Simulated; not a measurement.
# Levels of theory for the phonons of NiH2O2 (P-3m1), part 3 of 4

Aim: how much do the phonons of NiH2O2 (P-3m1) hang on the functional and the potentials, and what does each cost?

DFT PBEsol+U, scalar-relativistic, plane waves, PAW; PAW set soft_1 (the session's first sound run).

So far. Step 7 (The orders compared): The start carried on is the ferromagnetic one. Step 10 (Relaxing to small forces for the phonons): The largest force component left is 0.13 meV/Å and the pressure is -0.003 GPa, within the tolerances set. The cell now holds 7.62 Å³/atom.

### Step 11. Phonons at this level, U eff Ni: 6.2 eV, level PBEsol+U, PAW; PAW set soft 1

Phonons at the base level, against which the other rungs are read.

Input file input.yaml:

```yaml
crystal:
  lattice:
    - [3.1411933177, 0.0, 0.0]
    - [-1.5705966589, 2.7203532113, 0.0]
    - [0.0, 0.0, 4.4577195847]
  atoms:
    - { symbol: Ni, position: [0.0, 0.0, 0.0], spin: 1.89 }
    - { symbol: H, position: [0.3333333333, 0.6666666667, 0.4462401102] }
    - { symbol: H, position: [0.6666666667, 0.3333333333, 0.5537598898] }
    - { symbol: O, position: [0.3333333333, 0.6666666667, 0.2270387609] }
    - { symbol: O, position: [0.6666666667, 0.3333333333, 0.7729612391] }
kpoints:
  mp_grid: { grid: [9, 9, 8] }
hamiltonian:
  xc: pbesol
  hubbard:
    sites: [{ species: Ni, l: d, u_eff: 6.2 }]
    projectors: ortho-atomic
  pseudopotentials: { kind: paw, paw: { folder: soft_1 }, xc_functional: pbe }
scf:
  occupations: { method: gaussian, width: 0.02 }
  convergence: { dr2_threshold: 1.0e-10 }
output:
  eigenvalues: true
  populations: true
magnetization:
  spin_polarized: true
phonons:
  method: dfpt
  dielectric: true
  rigid_motions: translations
```

Command:

```
> dft run input.yaml --threads 8 --pin off --max-ram 16384MiB --backend cpu --events-out ev --progress --plain --runs-dir out
```

Numbers of over 12 decimals in the logs are rounded to 6 here.

What it wrote:

```text
[...]
Crystal: 5 atoms, lattice volume = 38.092 Å³
Basis set: ecut = 420 eV, 747 PW (Γ), exchange–correlation on 48×48×60 points (8 copies of the dense FFT grid, shifted against one another)
Bands: 22, of which v1, the nominal top of the filled ones, is band 16 counted from 1 (15 counted from 0)
Symmetry: 12 space group operations
[...]
k-points: 81 of 648
[...]
Starting moments: Σ|m| = 1.89 μB on 1 of 5 sites
[...]
SCF 1 converged in 18 iterations: F = -6956.012279 eV  dr2 = 3.11e-12
[...]
Symmetry: 6 space group operations
k-points: 117 of 648
[...]
a single point of the input's cell can leave the moments in the input for a lower state (scf.lower_state_search): this run first made a single point of its cell. This run's own SCFs start from the density of the state that the single point found, with the moments in the input. The single point stayed on the moments in the input.
k-points: 185 of 648 (irreducible under 2 space group operations, time reversal used)
Stability of the state it starts from, as read at its close in the collinear treatment: not read negative (Ritz values of 1 − χ₀K, real part plus size of imaginary part, from 0.34 to 0.71, by its mixing steps under the symmetry group of the SCF that read it); its run was given moments
[...]
SCF iter   1: F=—  HF=-6956.012286 eV  |F-HF|=—  |Δ(HF+E_count)|=         —  Δρ=2.47e-7 (↑1.29e-7 ↓2.47e-7)  dr2=2.72e-11  dr2_m=3.63e-12  M=2.000 μB ∫|m|=2.024 μB  β_m=0.30  ethr=6.74e-8  ⟨swp⟩=3.1  Hψ=57330  notcnv=0
eigensolver tolerance schedule: the retry pair's looser diagonalisation over-reported the residual by 791715.27 of it (diagonalisation noise at an unbounded share of the residual, at the tolerance the schedule requests for it); recorded, not acted on — ethr = c·dr2/N_el stays at c = 1.0e-1
[...]
SCF iter   2: F=—  HF=-6956.012279 eV  |F-HF|=—  |Δ(HF+E_count)|=   6.97e-6  Δρ=1.63e-7 (↑1.58e-7 ↓1.63e-7)  dr2=2.30e-11  dr2_m=1.99e-12  M=2.000 μB ∫|m|=2.024 μB  β_m=0.25  ethr=1.00e-12  ⟨swp⟩=8.0  Hψ=46124  notcnv=0
SCF iter   3: F=-6956.012279 eV  HF=-6956.012279 eV  |F-HF|=9.09e-13  |Δ(HF+E_count)|=  3.64e-12  Δρ=9.91e-8 (↑9.47e-8 ↓9.91e-8)  dr2=5.16e-12  dr2_m=1.55e-12  M=2.000 μB ∫|m|=2.024 μB  ethr=1.00e-12  ⟨swp⟩=3.7  Hψ=29224  notcnv=0
SCF 2 converged in 3 iterations: F = -6956.012279 eV  dr2 = 5.16e-12
NSCF: frozen V_eff on 4 k-points
[...]
DFPT response loops at q = (0, 0, 0) (fractional): preconditioner auto → none (the input reference at scf.mixing.eps_inf says where Resta's filter doesn't serve); β = 0.30; Anderson in place of MSR1
DFPT response loops at Γ: preconditioner auto → none (the input reference at scf.mixing.eps_inf says where Resta's filter doesn't serve); β = 0.30; Broyden in place of MSR1
── the response to a field inside a basis, on 10×10×8 k-points: an SCF that follows is theirs, and a resumed run solves both again ──
Bands: 18, of which v1, the nominal top of the filled ones, is band 16 counted from 1 (15 counted from 0)
k-points: 220 of 800 (irreducible under 4 space group operations)
[...]
Eigensolver: Dense (440 Hₖ)
SCF iter   1: F=—  HF=-6956.014943 eV  |F-HF|=—  |Δ(HF+E_count)|=         —  Δρ=3.88e-4 (↑3.88e-4 ↓3.29e-4)  dr2=4.40e-5  dr2_m=1.80e-6  M=2.000 μB ∫|m|=2.024 μB  β_m=0.30  ethr=1.00e-1
[...]
SCF iter   9: F=-6956.014949 eV  HF=-6956.014949 eV  |F-HF|=6.00e-11  |Δ(HF+E_count)|=  2.09e-11  Δρ=4.08e-7 (↑1.97e-7 ↓4.08e-7)  dr2=9.05e-11  dr2_m=1.00e-11  M=2.000 μB ∫|m|=2.024 μB  ethr=1.05e-12
SCF 1 converged in 9 iterations: F = -6956.014949 eV  dr2 = 9.05e-11
[...]
SCF converged after 3 iterations
Magnetization: 2.0000 μB (17.0000 up, 15.0000 down)
Absolute magnetization: 2.0191 μB (∫|ρ↑−ρ↓|, with the PAW one-centre terms)
[...]
Per-site moments (μB) at R_I (Å): [(1.714984, 0.856703), (0.000892491, 0.403069), (0.000892491, 0.403069), (0.049241, 0.403069), (0.049241, 0.403069)]
Free energy (F): -6956.012279 eV
[...]
Internal energy: -6956.012279 eV  (E = F + TS)
E sigma→0 (E₀):  -6956.012279 eV
Fermi energy:    8.054557 eV
[...]
--- Band table (eV; the first three rows and the last of 370) ---
  k-point 0 ↑: bands = [... 12 lower, 2.6500, 5.2314, 5.2314, 6.2919, 6.2919, 9.5634, 13.3316, 17.9721, ... 2 higher]
  k-point 1 ↑: bands = [... 12 lower, 2.6846, 5.1943, 5.1943, 6.3317, 6.3317, 9.8138, 13.4284, 17.7705, ... 2 higher]
  k-point 2 ↑: bands = [... 12 lower, 2.7017, 5.1129, 5.1129, 6.4184, 6.4184, 10.4633, 13.6080, 17.3782, ... 2 higher]
  k-point 184 ↓: bands = [... 12 lower, 3.8046, 4.3169, 4.9493, 10.3035, 10.5681, 14.1465, 15.5861, 17.1354, ... 2 higher]
Occupation matrices written to <dir>
--- Phonons (Γ-DFPT): 6 representative perturbations + reference (Σ response iterations 68) ---
  k mesh reduced under 2 symmetry operations, with k and −k counted as one. Each operation leaves every solved perturbation unchanged. A smaller set is not considered because the run has a Hubbard term
  ASR residual: 8.414e-5 → 0.000e0 eV/Å²; symmetrization residual: 3.973e-8 eV/Å²
  ASR residual per site (eV/Å²): 6.32e-5 2.32e-5 2.32e-5 8.41e-5 8.41e-5
  Γ frequencies (cm⁻¹): 0.00 0.00 0.00 311.99 311.99 343.11 343.11 411.12 446.18 492.42 492.42 907.83 907.83 3564.44 3617.78
  ε∞ (high-frequency dielectric tensor):
        3.615761     0.000000    -0.000000
        0.000000     3.615761    -0.000000
       -0.000000    -0.000000     3.343298
  ε⁰ (static dielectric tensor: ions relaxed, cell fixed):
        7.641722     0.000000     0.000000
        0.000000     7.641722     0.000000
        0.000000     0.000000     4.398713
  ε⁰ − ε∞ (ionic part):
        4.025961     0.000000     0.000000
        0.000000     4.025961     0.000000
        0.000000     0.000000     1.055415
  softest optical mode at Γ: 311.99 cm⁻¹; the repairs (sum rule, projections) moved no ω² at Γ by more than (2.53 cm⁻¹)²
  Born effective charges Z* (e; rows j = field, columns β = displacement):
    site 0:
         2.15389    0.00000   -0.00000
         0.00000    2.15389   -0.00000
        -0.00000   -0.00000    1.63258
    site 1:
         0.39595   -0.00000   -0.00000
         0.00000    0.39595   -0.00000
        -0.00000   -0.00000    0.52144
    site 2:
         0.39595   -0.00000   -0.00000
         0.00000    0.39595   -0.00000
        -0.00000   -0.00000    0.52144
    site 3:
        -1.47289   -0.00000    0.00000
        -0.00000   -1.47289    0.00000
         0.00000    0.00000   -1.33773
    site 4:
        -1.47289   -0.00000    0.00000
        -0.00000   -1.47289    0.00000
         0.00000    0.00000   -1.33773
  Z* charge neutrality: 6.954e-5 e pre-enforcement
  solved inside a basis spanned on kpoints, on 10×10×8 k-points, its susceptibility summed on 14×14×10: ε∞ is read to err by 8.3e-3, Z* by 1.9e-2 e (field_mesh: kpoints solves on kpoints); Z* is corrected for what the basis lacks
  optical modes at Γ without the LO–TO term, one row a degenerate level:
      ω (cm⁻¹)  modes    IR ((D/Å)²/amu)
        311.99      2             0.0000
        343.11      2             4.1110
        411.12      1             2.9835
        446.18      1             0.0000
        492.42      2            26.4022
        907.83      2             0.0000
       3564.44      1             0.0000
       3617.78      1            15.6714
  optical modes at Γ + LO–TO along q̂ = [1.0000, 0.0000, 0.0000]:
      ω (cm⁻¹)  modes    IR ((D/Å)²/amu)
        311.99      2             0.0000
        343.11      1             2.0555
        359.28      1             0.2458
        411.12      1             2.9835
        446.18      1             0.0000
        492.42      1            13.2011
        683.65      1            15.0108
        907.83      2             0.0000
[...]
optical modes at Γ + LO–TO along q̂ = [0.0000, 1.0000, 0.0000]:
      ω (cm⁻¹)  modes    IR ((D/Å)²/amu)
[...]
683.65      1            15.0108
        907.83      2             0.0000
       3564.44      1             0.0000
       3617.78      1            15.6714
  optical modes at Γ + LO–TO along q̂ = [0.0000, 0.0000, 1.0000]:
      ω (cm⁻¹)  modes    IR ((D/Å)²/amu)
        311.99      2             0.0000
        343.11      2             4.1110
        446.18      1             0.0000
        466.89      1             2.8652
        492.42      2            26.4022
        907.83      2             0.0000
       3564.44      1             0.0000
       3654.01      1            15.7896
--- Löwdin populations: 5 sites ---
  site symbol       q [e]    m [muB]
     0     Ni     16.7725     1.6990
     1      H      0.6430     0.0021
     2      H      0.6430     0.0021
     3      O      6.8676     0.1468
     4      O      6.8676     0.1468
  spilling = 0.006448 (of n_electrons = 32.000000)
```

It took 2 min on 8 threads of Arm Neoverse V1, shared host; peak memory 2.6 GiB; 14 min of CPU time.

This step gave:

```
sum-rule residual before enforcement                    : 8.41e-5 eV/Å²
miss of the charge sum rule                             : 6.95e-5 e
estimated error of the dielectric tensor                : 0.008309
estimated error of the Born charges                     : 0.01879 e
point group                                             : -3m
highest optical mode at the zone centre (no LO-TO term) : 3618 cm⁻¹
lowest optical zone-centre mode                         : 312.0 cm⁻¹
mean high-frequency dielectric constant                 : 3.525
largest Born charge (third of the trace)                : 1.980 e
mean static dielectric constant                         : 6.561
top of the zone-centre spectrum with the field          : 3654 cm⁻¹
```

Without the LO-TO term. Patterns of degenerate modes are one choice out of their space. Modes at Γ, with each element's share of the kinetic energy:

```
mode  frequency (cm⁻¹)  symmetry  Ni %  H %  O %
   1               0.0  acoustic    63    2   35
   2               0.0  acoustic    63    2   35
   3               0.0  acoustic    63    2   35
   4             312.0        Eg     0    2   98
   5             312.0        Eg     0    2   98
   6             343.1        Eu    35   17   48
   7             343.1        Eu    35   17   48
   8             411.1       A2u    37    3   60
   9             446.2       A1g     0    6   94
  10             492.4        Eu     2   81   17
  11             492.4        Eu     2   81   17
  12             907.8        Eg     0   98    2
  13             907.8        Eg     0   98    2
  14            3564.4       A1g     0   94    6
  15            3617.8       A2u     0   94    6
```

Displacements in mode 5 (312.0 cm⁻¹), the largest set to 1:
```
Ni1  0.00  0.00  0.00
H2   0.63  0.01  0.00
H3  -0.63 -0.01  0.00
O4   1.00  0.02  0.00
O5  -1.00 -0.02  0.00
```

Displacements in mode 15 (3617.8 cm⁻¹), the largest set to 1:
```
Ni1  0.00  0.00  0.00
H2   0.00  0.00  1.00
H3   0.00  0.00  1.00
O4   0.00  0.00 -0.06
O5   0.00  0.00 -0.06
```

Optical modes at the zone centre, without and with the macroscopic field of the longitudinal modes; each column is sorted by frequency, so a row need not hold one and the same mode. Modes with and without the field, by row:

```
rank among optical modes  no field (cm⁻¹)  q along (1, 0, 0) (cm⁻¹)  q along (0, 0, 1) (cm⁻¹)
                       1              312                       312                       312
                       2              312                       312                       312
                       3            343.1                     343.1                     343.1
                       4            343.1                     359.3                     343.1
                       5            411.1                     411.1                     446.2
                       6            446.2                     446.2                     466.9
                       7            492.4                     492.4                     492.4
                       8            492.4                     683.6                     492.4
                       9            907.8                     907.8                     907.8
                      10            907.8                     907.8                     907.8
                      11             3564                      3564                      3564
                      12             3618                      3618                      3654
```

High-frequency dielectric tensor:

```
3.62 0.00 0.00
0.00 3.62 0.00
0.00 0.00 3.34
```

Born charge (rows field, columns displacement) (e), principal values of the symmetric part by kind of site:

| atom | atoms with these values | low | middle | high | mean |
| --- | --- | --- | --- | --- | --- |
| Ni1 | 1 | 1.63 | 2.15 | 2.15 | 1.98 |
| H2 | 2 | 0.40 | 0.40 | 0.52 | 0.44 |
| O4 | 2 | -1.47 | -1.47 | -1.34 | -1.43 |

In full for Ni1:

```
2.15 0.00 0.00
0.00 2.15 0.00
0.00 0.00 1.63
```

Transverse modes. Infrared lines, with heights relative to the strongest:

```csv
position (cm⁻¹),label,relative intensity
312,Eg,0.0
343,Eu,16
411,A2u,11
446,A1g,0.0
492,Eu,100
908,Eg,0.0
3564,A1g,0.0
3618,A2u,59
```

Acoustic zeros apart, the lowest mode solved is real, 312 cm⁻¹.

### Step 12. Relaxation at the next level, level PBEsol, PAW; PAW set soft 1

The Hubbard U is taken away, to see what it did. The cell is relaxed at this level first, starting from the base cell; the level goes from PBEsol+U, PAW; PAW set soft_1 to PBEsol, PAW; PAW set soft_1.

This step: DFT PBEsol, scalar-relativistic, plane waves, PAW; PAW set soft_1.

input.yaml, the sections that differ from step 11:

```yaml
hamiltonian:
  xc: pbesol
  pseudopotentials: { kind: paw, paw: { folder: soft_1 }, xc_functional: pbe }
scf:
  occupations: { method: gaussian, width: 0.02 }
output:
  forces: true
  stress: true
  eigenvalues: true
  populations: true
relax:
  adjacent_minimum: "off"
  f_tol: 0.001
  max_steps: 60
  cell: { stress_tol: 0.01 }
# crystal, kpoints, magnetization: as in step 11
# phonons: removed
```

What it wrote:

```text
[...]
Crystal: 5 atoms, lattice volume = 38.092 Å³
Basis set: ecut = 420 eV, 747 PW (Γ), exchange–correlation on 48×48×60 points (8 copies of the dense FFT grid, shifted against one another)
Bands: 22, of which v1, the nominal top of the filled ones, is band 16 counted from 1 (15 counted from 0)
Symmetry: 12 space group operations
[...]
- { symbol: O, position: [0.333333, 0.666667, 0.224569] }
    - { symbol: O, position: [0.666667, 0.333333, 0.775431] }
--- Löwdin populations: 5 sites ---
  site symbol       q [e]    m [muB]
     0     Ni     16.9079     1.5174
     1      H      0.6444     0.0028
     2      H      0.6444     0.0028
     3      O      6.8004     0.2393
     4      O      6.8004     0.2393
  spilling = 0.006331 (of n_electrons = 32.000000)
[key lines of the parts left out:]
SCF converged after 6 iterations
Magnetization: 2.0000 μB (17.0000 up, 15.0000 down)
Free energy (F): -6957.101329 eV
Fermi energy:    8.581126 eV
P = ⅓ Tr σ = -0.0002 GPa (-0.002 kbar)
```

It took 17 s on 8 threads; peak memory 0.48 GiB.

Relaxation path:

```
step  energy less that of the first step (eV)  largest force component (eV/Å)  pressure (GPa)  volume (Å³)
   1                                   0.0000                          0.4703           -3.52        38.09
   2                                  -0.0167                          0.2082           -1.63        37.47
   3                                  -0.0218                          0.0025            0.05        37.03
   4                                  -0.0217                          0.0013            0.00        37.06
   5                                  -0.0217                          0.0002            0.00        37.06
  6*                                  -0.0184                          0.0008           -0.13        37.06
   7                                  -0.0189                          0.0033            0.00        36.93
   8                                  -0.0189                          0.0004            0.00        36.95
  9*                                  -0.0185                          0.0003           -0.01        36.95
  10                                  -0.0186                          0.0001            0.00        36.94
 11*                                  -0.0185                          0.0001            0.00        36.94
```

Relaxation steps marked * repeat the geometry before them on a plane-wave basis chosen anew for their cell, so energy and pressure can jump there.

Forces are held to the 12 operations that the run works with; a distortion that breaks them can't arise in this run.

```csv
"conventional cell, symmetrised",before,after,change
a (Å),3.141,3.120,-0.7 %
b (Å),3.141,3.120,-0.7 %
c (Å),4.458,4.382,-1.7 %
volume (Å³/atom),7.62,7.39,-3.0 %
```

The atoms that moved most (Å, as changes of fractional coordinates times the final cell):

```csv
atom,dx,dy,dz,length
O5,0.000,0.000,0.011,0.011
O4,0.000,0.000,-0.011,0.011
H2,0.000,0.000,0.008,0.008
H3,0.000,0.000,-0.008,0.008
```

Numbers from this step:

```
absolute magnetization : 2.036 μB
site moments           : 1.576, 0.001327, 0.001327, 0.08347, 0.08347 μB
pressure               : -1.98e-4 GPa
gap on the k-mesh      : 0.9499 eV
volume per atom        : 7.388 Å³
gap by spin            : 1.907, 1.402 eV
direct gap on mesh     : 1.331 eV
```

The volume is 7.39 Å³/atom, -3.0 % against the base level.

### Step 13. Phonons at this level, level PBEsol, PAW; PAW set soft 1

Phonons at this level's own cell.

input.yaml, the sections that differ from step 12:

```yaml
crystal:
  lattice:
    - [3.1197601623, 0.0, 0.0]
    - [-1.5598800812, 2.7017915543, 0.0]
    - [0.0, 0.0, 4.3824021795]
  atoms:
    - { symbol: Ni, position: [0.0, 0.0, 0.0], spin: 1.73 }
    - { symbol: H, position: [0.3333333333, 0.6666666667, 0.4481432059] }
    - { symbol: H, position: [0.6666666667, 0.3333333333, 0.5518567941] }
    - { symbol: O, position: [0.3333333333, 0.6666666667, 0.2245687898] }
    - { symbol: O, position: [0.6666666667, 0.3333333333, 0.7754312102] }
output:
  eigenvalues: true
  populations: true
phonons:
  method: dfpt
  dielectric: true
  rigid_motions: translations
# kpoints, hamiltonian, scf, magnetization: as in step 12
# relax: removed
```

What it wrote:

```text
[...]
Crystal: 5 atoms, lattice volume = 36.939 Å³
Basis set: ecut = 420 eV, 699 PW (Γ), exchange–correlation on 48×48×60 points (8 copies of the dense FFT grid, shifted against one another)
Bands: 22, of which v1, the nominal top of the filled ones, is band 16 counted from 1 (15 counted from 0)
Symmetry: 12 space group operations
[...]
k-points: 81 of 648
[...]
505.29      2            21.9291
        920.24      2             0.0000
       3513.95      1             0.0000
       3600.22      1            19.5350
--- Löwdin populations: 5 sites ---
  site symbol       q [e]    m [muB]
     0     Ni     16.9079     1.5174
     1      H      0.6444     0.0028
     2      H      0.6444     0.0028
     3      O      6.8004     0.2393
     4      O      6.8004     0.2393
  spilling = 0.006331 (of n_electrons = 32.000000)
[key lines of the parts left out:]
SCF converged after 6 iterations
Magnetization: 2.0000 μB (17.0000 up, 15.0000 down)
Free energy (F): -6957.101329 eV
Fermi energy:    8.581126 eV
```

It took 84 s on 8 threads; peak memory 2.2 GiB; 10 min of CPU time.

Without the LO-TO term. Patterns of degenerate modes are one choice out of their space. The modes at Γ (shares of kinetic energy by element, %):

```csv
mode,frequency (cm⁻¹),symmetry,Ni %,H %,O %
1,0.0,acoustic,63,2,35
2,0.0,acoustic,63,2,35
3,0.0,acoustic,63,2,35
4,318.1,Eg,0,2,98
5,318.1,Eg,0,2,98
6,351.8,Eu,34,20,46
7,351.8,Eu,34,20,46
8,395.1,A2u,37,3,60
9,440.8,A1g,0,6,94
10,505.3,Eu,3,78,20
11,505.3,Eu,3,78,20
12,920.2,Eg,0,98,2
13,920.2,Eg,0,98,2
14,3513.9,A1g,0,94,6
15,3560.9,A2u,0,94,6
```

The highest optical mode at the zone centre (no LO-TO term) is 3560.9 cm⁻¹, -56.8 cm⁻¹ against the base run, at a volume -3.0 % from the base. Acoustic zeros apart, the lowest mode solved is real, 318 cm⁻¹.

(Part 3 of 4 ends here.)

[Logs are printed without paths, hosts, clocks, repeated set-up lines and the standing remarks that a program may print on its own settings, such as how far it seeks lower states.]

[Hosts, paths, dates, database ids (printed as entryN), source tags and the programs' standing remarks are cut or masked in the printed files.]
